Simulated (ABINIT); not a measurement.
Two runs on BAs (F-43m).

The structure is cubic, space group F-43m (No. 216). The conventional cell has a = 4.777 Å, b = 4.777 Å, c = 4.777 Å, α = 90.00°, β = 90.00°, γ = 90.00°. B has 4 As at 2.07 Å nearest. Nearest to As lie 4 B at 2.07 Å. Farther neighbours are not listed.

```xyz
2
Lattice="0.0000 2.3885 2.3885 2.3885 0.0000 2.3885 2.3885 2.3885 0.0000" Properties=species:S:1:pos:R:3 pbc="T T T"
B     0.0000    0.0000    0.0000
As    1.1942    1.1942    1.1942
```

The cell and positions come from the Crystallography Open Database and are kept as given unless a step says otherwise.

The first (ABINIT, G0W0 on LDA, norm-conserving files, 4×4×4 mesh, 33 bands, screening to 108.8 eV, Godby-Needs plasmon pole) moved the gap on the mesh from 1.35 eV to 1.85 eV.

Q: What gap does the second give (ABINIT, QSGW on LDA, norm-conserving files, 4×4×4 mesh, 33 bands, screening to 108.8 eV, Godby-Needs plasmon pole, carried to self-consistency)?

1.95 eV, that is +0.11 eV from the first. Updating levels and orbitals weakens the screening, and without vertex terms the gap overshoots.

A denser mesh or path gives a starting gap of 1.15 eV: the GW mesh misses a band edge, so its gaps are not the fundamental one.

The 4×4×4 mesh is coarse for this cell, which bears on the long-range parts of exchange and screening.

Wall times in the study that this comes from, which may hold more runs than are used here (ABINIT, LDA, BAs, 2 atoms, cutoff 44 Ha), all on 4 MPI ranks of Intel Xeon Platinum 8488C (Sapphire Rapids), shared host:

| run | k-mesh | bands | screening cutoff | frequencies | runs | wall time |
| --- | --- | --- | --- | --- | --- | --- |
| SCF | 8×8×8 | – | – | – | 1 | 12 s |
| states at fixed density | 4×4×4 | 37 | – | – | 1 | 4.7 s |
| screening | 4×4×4 | 33 | 4 Ha | plasmon pole | 1 | 4 s |
| G0W0 self-energy | 4×4×4 | 33 | 4 Ha | plasmon pole | 1 | 2.8 s |
| QSGW self-energy, one cycle | 4×4×4 | 33 | 4 Ha | plasmon pole | 5 | 40 to 42 s each |
| screening, one cycle | 4×4×4 | 33 | 4 Ha | plasmon pole | 7 | 2.4 to 3.8 s each |

Each time is that of one step. Some steps read the files of earlier runs, which need not all be listed here.

[Paths, hosts, dates, memory and timing lines, banners, echoed tables and standing remarks are left out of the program output.]

[Logs are printed without paths, hosts, clocks, repeated set-up lines and the standing remarks that a program may print on its own settings, such as how far it seeks lower states.]

[Runs of the session that timed out or met a known fault of the program may be left out.]

[Hosts, paths, dates, database ids (printed as entryN), source tags and the programs' standing remarks are cut or masked in the printed files.]

[G0W0 gaps are taken among the corrected bands and points alone; a level outside them can change the order at an edge.]

[Where the unnamed code stands beside ABINIT at settings called matched, ABINIT's density can come from a denser mesh and the files from another edition; pairs whose starting gaps differed by over 0.03 eV were left out, so agreement reads better than it is.]
